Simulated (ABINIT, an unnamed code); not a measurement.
# YbAs (Fm-3m): phonons by linear response, part 4 of 4

Aim: the phonon dispersion of YbAs (Fm-3m), checked by a second program.

ABINIT 10.8.3; DFT PBEsol, scalar-relativistic, plane waves, PseudoDojo norm-conserving, 4f in core pseudopotentials (the lanthanide files made for PBE).

So far, highest frequency (cm⁻¹): step 7 (interpolated phonon bands) 201.

### 9. The same in the unnamed code

A second program on the same cell, potentials, cutoff and meshes tests the implementation of the phonon response, not its convergence.

This step: DFT PBEsol, scalar-relativistic, plane waves, norm-conserving pseudopotentials, 4f in core (unnamed code).

The input, input.yaml:

```yaml
crystal:
  lattice:
    - [0.0, 2.8189807529, 2.8189807529]
    - [2.8189807529, 0.0, 2.8189807529]
    - [2.8189807529, 2.8189807529, 0.0]
  atoms:
    - { symbol: Yb, position: [0.0, 0.0, 0.0] }
    - { symbol: As, position: [0.5, 0.5, 0.5] }
kpoints:
  mp_grid: { grid: [8, 8, 8] }
hamiltonian:
  xc: pbesol
  pseudopotentials:
    kind: nc
    paw: { Yb: "pseudopotentials/pbe/nc/lanthanide_3plus/Yb.nc.paw" }
    accuracy: standard
scf:
  occupations: { method: gaussian, width: 0.27211 }
output:
  eigenvalues: true
basis:
  ecutwfc: 1034.033
phonons:
  method: dfpt
  qmesh: [2, 2, 2]
  temperatures: { t_max: 1000, t_step: 50 }
  qpath:
    path:
      - [[0.0, 0.0, 0.0], [0.5, 0.0, 0.5], [0.625, 0.25, 0.625]]
      - [[0.375, 0.375, 0.75], [0.0, 0.0, 0.0], [0.5, 0.5, 0.5], [0.5, 0.25, 0.75], [0.5, 0.0, 0.5]]
    npoints: 10
  electrical_resistivity: { temperatures: [77, 300], mesh: [16, 16, 16] }
```

Run with:

```
> dft run input.yaml --threads 4 --pin off --max-ram 16384MiB --backend cpu --events-out ev --progress --plain --runs-dir out
```

Numbers of over 12 decimals in the logs are rounded to 6 here.

The program printed:

```text
Warning: basis.ecutwfc = 1034.033 eV is below the records' recommended 1142.878222 eV, and the density's cutoff is lower with it unless basis.ecutrho_ratio is high enough to keep the records' density cutoff: compare with a run at a higher cutoff
Warning: <dir> the record states the generating functional pbe (its physics header spells it `PBE`), which answers neither for hamiltonian.xc's functional nor for the pbesol family's — results may be inconsistent (PPs are generated against a specific XC)
Engine: dft, x86_64-unknown-linux-gnu
Pseudopotentials: kind: nc
Pseudopotential: Yb, nc, valence charge 11, recommended cutoff 680.284656 eV (normal), <dir>
Pseudopotential: As, nc, valence charge 15, recommended cutoff 1142.878222 eV (normal), As.nc.paw (PseudoDojo's, or run here from an input of PseudoDojo's; its table is named by hamiltonian.pseudopotentials.accuracy)
Functional definition: PBEsol
  exchange = pbesol_x
  correlation = pbesol_c
Crystal: 2 atoms, lattice volume = 44.803 Å³
Basis set: ecut = 1034.033 eV, 3383 PW (Γ), exchange–correlation on 90×90×90 points (8 copies of the dense FFT grid, shifted against one another)
Bands: 17, of which v1, the nominal top of the filled ones, is band 13 counted from 1 (12 counted from 0)
Symmetry: 48 space group operations
k-points: 29 of 512
Non-local potential: Yb, projectors of the file, l = 0: 2, l = 1: 2, l = 2: 2, l = 3: 2
Non-local potential: As, projectors of the file, l = 0: 2, l = 1: 2, l = 2: 2
Initial density: superposition of atomic densities (chi_scale 0.1, normalization cell)
Initial wavefunctions: pseudopotential atomic-orbital guess
Functional: x = pbesol(κ = 0.804, μ = 0.123457), c = pbesol(β = 0.046)
SCF iter   1: F=—  HF=-4150.509508 eV  |F-HF|=—  |Δ(HF+E_count)|=         —  Δρ=3.59e-2  dr2=9.58e-1  ethr=3.10e-3  ⟨swp⟩=4.9  Hψ=2188  notcnv=0
preconditioner: auto → Kerker (q_TF=auto, 2.492 Å⁻¹)  [metal: Δε(μ)=0.224 eV  Ē_g=8.571 eV  σ=0.272 eV  W_gap=0.40  n_scr=14 (ndim 8)  ℏωp=15.7 eV  f_vac=0.000  D(μ)=0.15/eV (n_scr^D=0)]
SCF iter   2: F=—  HF=-4150.318227 eV  |F-HF|=—  |Δ(HF+E_count)|=   1.91e-1  Δρ=2.16e-2  dr2=3.44e-1  ethr=3.10e-3  ⟨swp⟩=1.0  Hψ=726  notcnv=0
preconditioner: auto → none  [insulator: Δε(μ)=0.628 eV  Ē_g=8.345 eV  σ=0.272 eV  W_gap=0.73  n_scr=14 (ndim 8)  ℏωp=15.7 eV  f_vac=0.000  D(μ)=0.18/eV (n_scr^D=0)  ε∞_Penn≈4.5]
SCF iter   3: F=—  HF=-4150.226544 eV  |F-HF|=—  |Δ(HF+E_count)|=   9.17e-2  Δρ=1.82e-3  dr2=8.89e-4  ethr=1.32e-3  ⟨swp⟩=2.0  Hψ=724  notcnv=0
SCF iter   4: F=—  HF=-4150.227521 eV  |F-HF|=—  |Δ(HF+E_count)|=   9.77e-4  Δρ=3.46e-4  dr2=3.85e-5  ethr=3.42e-6  ⟨swp⟩=2.9  Hψ=1011  notcnv=0
SCF iter   5: F=—  HF=-4150.227522 eV  |F-HF|=—  |Δ(HF+E_count)|=   1.34e-6  Δρ=7.21e-5  dr2=3.79e-6  ethr=1.48e-7  ⟨swp⟩=2.8  Hψ=916  notcnv=0
SCF iter   6: F=—  HF=-4150.227507 eV  |F-HF|=—  |Δ(HF+E_count)|=   1.53e-5  Δρ=1.17e-5  dr2=3.42e-8  ethr=1.46e-8  ⟨swp⟩=2.6  Hψ=785  notcnv=0
SCF iter   7: F=—  HF=-4150.227588 eV  |F-HF|=—  |Δ(HF+E_count)|=   8.08e-5  Δρ=2.30e-6  dr2=9.15e-10  ethr=1.32e-10  ⟨swp⟩=2.0  Hψ=809  notcnv=0
SCF iter   8: F=—  HF=-4150.227588 eV  |F-HF|=—  |Δ(HF+E_count)|=  1.05e-10  Δρ=3.74e-7  dr2=1.98e-11  ethr=3.52e-12  ⟨swp⟩=2.0  Hψ=865  notcnv=0
SCF iter   9: F=-4150.227588 eV  HF=-4150.227588 eV  |F-HF|=0.00e0  |Δ(HF+E_count)|=  2.73e-12  Δρ=2.82e-8  dr2=1.51e-13  ethr=1.00e-12  ⟨swp⟩=5.8  Hψ=2051  notcnv=0
SCF 1 converged in 9 iterations: F = -4150.227588 eV  dr2 = 1.51e-13
Initial density: read from a saved state, or passed on in memory by an earlier SCF of this step, an earlier step, the calling program or the single point that the run made first
iter 1 solved again at ethr=2.79e-8 eV; its pass at ethr=3.10e-3 eV (dr2=7.25e-6 eV) is discarded
[...]
eigensolver tolerance schedule: the retry pair's looser diagonalisation over-reported the residual by 60637.65 of it (diagonalisation noise at 1.20 of the residual, at the tolerance the schedule requests for it); recorded, not acted on — ethr = c·dr2/N_el stays at c = 1.0e-1
preconditioner: auto → none  [insulator: Δε(μ)=0.349 eV  Ē_g=8.034 eV  σ=0.272 eV  W_gap=0.56  n_scr=14 (ndim 8)  ℏωp=15.7 eV  f_vac=0.000  D(μ)=0.23/eV (n_scr^D=0)  ε∞_Penn≈4.8]
[...]
SCF iter   5: F=-4150.227588 eV  HF=-4150.227588 eV  |F-HF|=6.37e-12  |Δ(HF+E_count)|=  1.82e-12  Δρ=8.50e-8  dr2=5.87e-12  ethr=1.00e-12  ⟨swp⟩=2.2  Hψ=749  notcnv=0
SCF 2 converged in 5 iterations: F = -4150.227588 eV  dr2 = 5.87e-12
phonons: the bands overlap, so this run is a metal and interpolates without the dipole-dipole term. If the crystal is really an insulator or semiconductor, its LO-TO splitting is missing
NSCF: frozen V_eff on 29 k-points
WARN: eigensolver did not converge in 5 slots of this pass, the one above among them; of largest residual over every band (k=27): 1 band(s) unlocked (lowest unlocked band 16, counted from 0; max residual 1.92e-4 eV among the unlocked bands, 1.92e-4 eV over every band); of lowest unlocked band (k=7): band 16
NSCF: frozen V_eff on 59 k-points
DFPT response loops at q = (0, 0, 0) (fractional): preconditioner auto → Kerker (q_TF=auto, 2.492 Å⁻¹) (partly filled bands, converged f_vac=0.000); β = 1.00, the filter's whole step (`scf.mixing.beta` (0.50) is not read by the response loops under this deck's `scf.mixing.preconditioner`; to damp them name `kerker` or `kerker_dos`, under which they read `scf.mixing.beta`, and type it under 1.00, their step now; both keys bind the ground state too); Broyden in place of MSR1
NSCF: frozen V_eff on 300 k-points
DFPT response loops at q = (0, 0, -0.5) (fractional): mixed as the last ones told, above
NSCF: frozen V_eff on 190 k-points
DFPT response loops at q = (0, -0.5, -0.5) (fractional): mixed as the last ones told, above
SCF iter   1: F=—  HF=-4150.509508 eV  |F-HF|=—  |Δ(HF+E_count)|=         —  Δρ=3.59e-2  dr2=9.58e-1  ethr=3.10e-3  ⟨swp⟩=4.9  Hψ=2188  notcnv=0
SCF iter   2: F=—  HF=-4150.318227 eV  |F-HF|=—  |Δ(HF+E_count)|=   1.91e-1  Δρ=2.16e-2  dr2=3.44e-1  ethr=3.10e-3  ⟨swp⟩=1.0  Hψ=726  notcnv=0
SCF iter   3: F=—  HF=-4150.226544 eV  |F-HF|=—  |Δ(HF+E_count)|=   9.17e-2  Δρ=1.82e-3  dr2=8.89e-4  ethr=1.32e-3  ⟨swp⟩=2.0  Hψ=724  notcnv=0
SCF iter   4: F=—  HF=-4150.227521 eV  |F-HF|=—  |Δ(HF+E_count)|=   9.77e-4  Δρ=3.46e-4  dr2=3.85e-5  ethr=3.42e-6  ⟨swp⟩=2.9  Hψ=1011  notcnv=0
SCF iter   5: F=—  HF=-4150.227522 eV  |F-HF|=—  |Δ(HF+E_count)|=   1.34e-6  Δρ=7.21e-5  dr2=3.79e-6  ethr=1.48e-7  ⟨swp⟩=2.8  Hψ=916  notcnv=0
SCF iter   6: F=—  HF=-4150.227507 eV  |F-HF|=—  |Δ(HF+E_count)|=   1.53e-5  Δρ=1.17e-5  dr2=3.42e-8  ethr=1.46e-8  ⟨swp⟩=2.6  Hψ=785  notcnv=0
SCF iter   7: F=—  HF=-4150.227588 eV  |F-HF|=—  |Δ(HF+E_count)|=   8.08e-5  Δρ=2.30e-6  dr2=9.15e-10  ethr=1.32e-10  ⟨swp⟩=2.0  Hψ=809  notcnv=0
SCF iter   8: F=—  HF=-4150.227588 eV  |F-HF|=—  |Δ(HF+E_count)|=  1.05e-10  Δρ=3.74e-7  dr2=1.98e-11  ethr=3.52e-12  ⟨swp⟩=2.0  Hψ=865  notcnv=0
SCF iter   9: F=-4150.227588 eV  HF=-4150.227588 eV  |F-HF|=9.09e-13  |Δ(HF+E_count)|=  2.73e-12  Δρ=2.74e-8  dr2=1.37e-13  ethr=1.00e-12  ⟨swp⟩=3.0  Hψ=1106  notcnv=0
SCF 3 converged in 9 iterations: F = -4150.227588 eV  dr2 = 1.37e-13
NSCF: frozen V_eff on 29 k-points
NSCF: frozen V_eff on 145 k-points
SCF converged after 9 iterations
Free energy (F): -4150.227588 eV
Harris-Foulkes:  -4150.227588 eV  (|F-HF|=0.00e0)
Internal energy: -4150.219219 eV  (E = F + TS)
E sigma→0 (E₀):  -4150.223403 eV
Entropy (-TS):   -0.008369 eV (-4.184 meV/atom)
Fermi energy:    11.547635 eV
--- Per-component energies (eV) ---
  E_band       = -341.099962
  E_kinetic    = 2391.331099
  E_local      = -2664.398892  (includes V_loc(G=0)·N_el)
  E_nonlocal   = -1448.547335
  E_hartree    = 1015.629541
  E_xc         = -959.174311
  E_vxc        = -650.743895  (∫ρ·V_xc dr)
  E_ewald      = -2485.059320
  E_smearing   = -0.008369  (= −TS)
  E_closure    = -0.000000  (closes the sum)
  Σ components = -4150.227588   (vs F -4150.227588, Δ=0.00e0)
--- Band table (eV; the first three rows and the last of 29) ---
  k-point 0: bands = [... 9 lower, -0.0118, 12.2232, 12.2232, 12.2232, 13.0991, 13.0991, 13.0991, 14.0448]
  k-point 1: bands = [... 9 lower, 0.1939, 10.6693, 11.3418, 11.3418, 13.4499, 13.4499, 13.4951, 15.1559]
  k-point 2: bands = [... 9 lower, 0.7522, 8.7087, 10.3229, 10.3229, 13.7760, 14.1822, 14.1822, 17.0929]
  k-point 28: bands = [... 9 lower, 1.6051, 8.8629, 8.8746, 8.8746, 14.6720, 14.6720, 15.1767, 16.8457]
--- Phonons (Γ-DFPT): 2 representative perturbations + reference (Σ response iterations 7) ---
  ASR residual: 4.296e-5 → 0.000e0 eV/Å²; symmetrization residual: 7.775e-7 eV/Å²
  ASR residual per site (eV/Å²): 3.99e-6 4.30e-5
  Γ frequencies (cm⁻¹): 0.00 0.00 0.00 175.86 175.86 175.86
--- Phonons (arbitrary-q DFPT): 3 irreducible q on the 2×2×2 mesh ---
  q = [0.0000, 0.0000, 0.0000] (star 1, of the zone-centre solve; hermiticity 2.62e-7, symmetrization 1.06e-14): -0.00 0.00 0.00 175.86 175.86 175.86
  q = [0.0000, 0.0000, -0.5000] (star 4, 2 solved perturbations on 150 of 512 k-point pairs; hermiticity 5.01e-13, symmetrization 1.09e-12, the responses' own estimated error 1.8e-7 eV/Å²): 97.75 97.75 150.70 168.55 168.55 200.63
  q = [0.0000, -0.5000, -0.5000] (star 3, 4 solved perturbations in 308 linear systems a pass and spin channel, the states on 95 of 512 k-point pairs; hermiticity 7.98e-10, symmetrization 2.38e-12): 73.36 73.36 89.97 175.08 175.08 195.69
  sum rule: each row above includes the acoustic sum rule's correction from the zone centre's row sums; it moved no ω² by more than (0.39 cm⁻¹)²
  mesh force constants: q→R imaginary residual 3.42e-17; ASR residual 4.296e-5 → 0.000e0 eV/Å²; symmetrization residual 1.243e-14 eV/Å²
  interpolated dispersion: 62 rows × 6 modes
  density of states and harmonic sums: on the 20×20×20 q-mesh, interpolated from the force constants of a 2×2×2 supercell (no non-analytic term)
  largest difference from the sums on the solved wave vectors: F 7.78e-2 eV, S 1.10e-4 and C_V 3.23e-5 eV/K
  zero-point energy: 0.050962 eV/cell   skipped modes (ω ≤ 0): 3   left out of the sums: 6.25e-5 of the cell's modes: C_V's classical limit lies that fraction below 3 k_B per atom; for a crystal, a wire or a layer, F and S can be off by more, and a phonons.interpolated_qmesh denser along its periods is the remedy for the sampling
--- Electrical resistivity: potentials and phonons of a 2×2×2 supercell ---
  scattering by harmonic phonons alone, with no dipole-dipole term; scattering by other electrons, impurities, surfaces and spin disorder is left out, and so is spin–orbit coupling
  the resistivity is that of a variational response, whose dependence on the energy is improved iteratively
  at the Fermi level of each mesh (of a tensor a third of its trace):
           mesh   spin    states/(eV spin)  plasma energy (eV)         λ      λ_tr    ħω_log (meV)
       16×16×16                     0.1145              2.7265    0.1152    0.1231          17.798
          8×8×8                     0.1092              2.3567    0.1056    0.1100          18.581
          4×4×4                     0.1047              1.7994    0.0986    0.1037          18.424
  resistivity on the deck's mesh, µΩ·cm:
     T (K)       trace/3  mesh converged            xx            yy            zz    lowest order   relaxation time
     77.00      2.2253e0              no      2.2253e0      2.2253e0      2.2253e0        2.6514e0          2.1675e0
    300.00      1.8680e1              no      1.8680e1      1.8680e1      1.8680e1        1.8953e1          1.7743e1
  mean free path at 77 K (of a tensor a third of its trace): 270 nm by what each carries, 228 by the Fermi surface alone
  Hall coefficient in a weak field at 77 K (a third of the trace): 1.044e-9 m³/C (as a tensor it moves by 35.9 % between the two finest meshes); by each state's relaxation time: 5.231e-10 m³/C; by a constant relaxation time: (none: it, or that of a finer mesh, parts from a neighbouring mesh's by over half of the finer one's)
  mean free path at 300 K (of a tensor a third of its trace): 29.3 nm by what each carries, 27.2 by the Fermi surface alone
  the resistivity times a path that all electrons share, by the Fermi surface of the deck's mesh alone (a third of the trace): 5.073e-15 Ω·m²
  not converged in the mesh (λ; λ_tr; the resistivity at 77 K by 16.82 %; the resistivity at 300 K by 19.27 %): between neighbouring meshes, the two finest first, λ moves by 8.30 % and 6.68 %, λ_tr by 10.65 % and 5.77 % and the resistivity by up to 19.27 % and 76.96 %; an estimate, no bound, puts it up to 8.6e-7 % above the Boltzmann equation's exact value after up to 3 iterations (at most 30 are made, fewer where the estimate is under 1.0e-6 % of each spin channel's own resistivity)
  vibrations of 8 cells: unjudged by the run; compare a larger repeat
  the changes of the potential over all sites missed a rigid shift's by 0.00 % (the site terms' by 0.00 %)
  at the force constants' own smearing the fine mesh and the k-points of their solves give squared frequencies that differ by 1.4 % of the larger at the most, at (0, 0, 0)
```

Run time: 99 s. Hardware: 4 threads of AMD EPYC 7R43, shared host; peak memory 1.6 GiB.

Numbers from this step:

```
sum-rule residual before enforcement                               : 4.30e-5 eV/Å²
mean frequency                                                     : 137 cm⁻¹
Debye temperature (second moment)                                  : 269 K
logarithmic mean frequency                                         : 128.1 cm⁻¹
highest optical zone-centre mode (no LO-TO term)                   : 175.9 cm⁻¹
lowest optical zone-centre mode                                    : 175.9 cm⁻¹
lowest mode on the q mesh (acoustic ones at the zone centre apart) : 73.36 cm⁻¹
zero-point energy per atom                                         : 25.48 meV
heat capacity at 300 K                                             : 23.97 J/(mol atoms K)
vibrational entropy at 300 K                                       : 37.58 J/(mol atoms K)
```

### 10. The two compared: ABINIT PseudoDojo and the unnamed code, PseudoDojo

Worked out from the results:

```
root-mean-square difference             : 0.29 cm⁻¹
largest difference                      : 0.53 cm⁻¹
root-mean-square difference on the path : 0 cm⁻¹
largest difference on the path          : 0.1 cm⁻¹
```

The 12 of 15 modes that differ most. Frequencies side by side:

| q (reciprocal lattice) | mode | ABINIT PseudoDojo (cm⁻¹) | unnamed code, PseudoDojo (cm⁻¹) |
| --- | --- | --- | --- |
| 0 0 0 | 4 | 175.6 | 175.9 |
| 0 0 0 | 5 | 175.6 | 175.9 |
| 0 0 0 | 6 | 175.6 | 175.9 |
| 0.5 0 0 | 4 | 168 | 168.6 |
| 0.5 0 0 | 5 | 168 | 168.6 |
| 0.5 0 0 | 6 | 200.3 | 200.6 |
| 0.5 0.5 0 | 1 | 73.24 | 73.36 |
| 0.5 0.5 0 | 2 | 73.24 | 73.36 |
| 0.5 0.5 0 | 3 | 89.84 | 89.97 |
| 0.5 0.5 0 | 4 | 174.8 | 175.1 |
| 0.5 0.5 0 | 5 | 174.8 | 175.1 |
| 0.5 0.5 0 | 6 | 195.4 | 195.7 |

The interpolated bands of the two lie on top of each other.

At the solved wavevectors the largest difference (acoustic modes at Γ apart) is 0.3 % of the highest mode.

### 11. Outcome

```json
{"space group after relaxation": "Fm-3m", "volume per atom": "22.4 Å³", "highest optical zone-centre mode (no LO-TO term)": "175.6 cm⁻¹", "q mesh": "2×2×2", "lowest mode on the q mesh (acoustic ones at the zone centre apart)": "73.2 cm⁻¹", "zero-point energy per atom": "25.5 meV", "heat capacity at 300 K": "24.0 J/(mol atoms K)", "vibrational entropy at 300 K": "37.6 J/(mol atoms K)", "imaginary modes on the q mesh": "none", "largest difference from the unnamed code, PseudoDojo": "0.53 cm⁻¹"}
```

**Reading.** YbAs (Fm-3m) is dynamically stable on the 2×2×2 mesh; its spectrum reaches 201 cm⁻¹. At the PBEsol level the optical modes of YbAs (Fm-3m) at the zone centre lie at 176 cm⁻¹. The base run prints -0.83 GPa, mostly the error of a finite basis; the relaxation, with a smoothed and higher cutoff, had brought the cell to rest. ABINIT PseudoDojo and the unnamed code, PseudoDojo agree to 0.53 cm⁻¹ (0.3 % of the highest mode compared) on all solved modes but the acoustic ones at Γ, without the LO-TO term. These are harmonic frequencies at zero temperature: anharmonic shifts and linewidths and thermal expansion are left out. Spin-orbit coupling is left out, which can matter for the heavy elements here. In a metal the frequencies hang on the k mesh and the smearing, most of all near Kohn anomalies. The 4f electrons are frozen in the core as for a trivalent ion, in files made for PBE, so their moments and any magnetic order are left out. The unnamed code warns that the cutoff lies 10 % under the one recommended for these files; agreement at one cutoff is not convergence. Electron-phonon sums were run after this but are left out, since no second program bore their λ out within 30 %; a λ that a log prints is not taken as a result. The q mesh stands for a supercell only 8.0 Å across, so branches between the solved wavevectors are rough.

[Host names and launcher messages were left out of these logs when they were recorded.]

[Logs are printed without paths, hosts, clocks, repeated set-up lines and the standing remarks that a program may print on its own settings, such as how far it seeks lower states.]

[Hosts, paths, dates, database ids (printed as entryN), source tags and the programs' standing remarks are cut or masked in the printed files.]
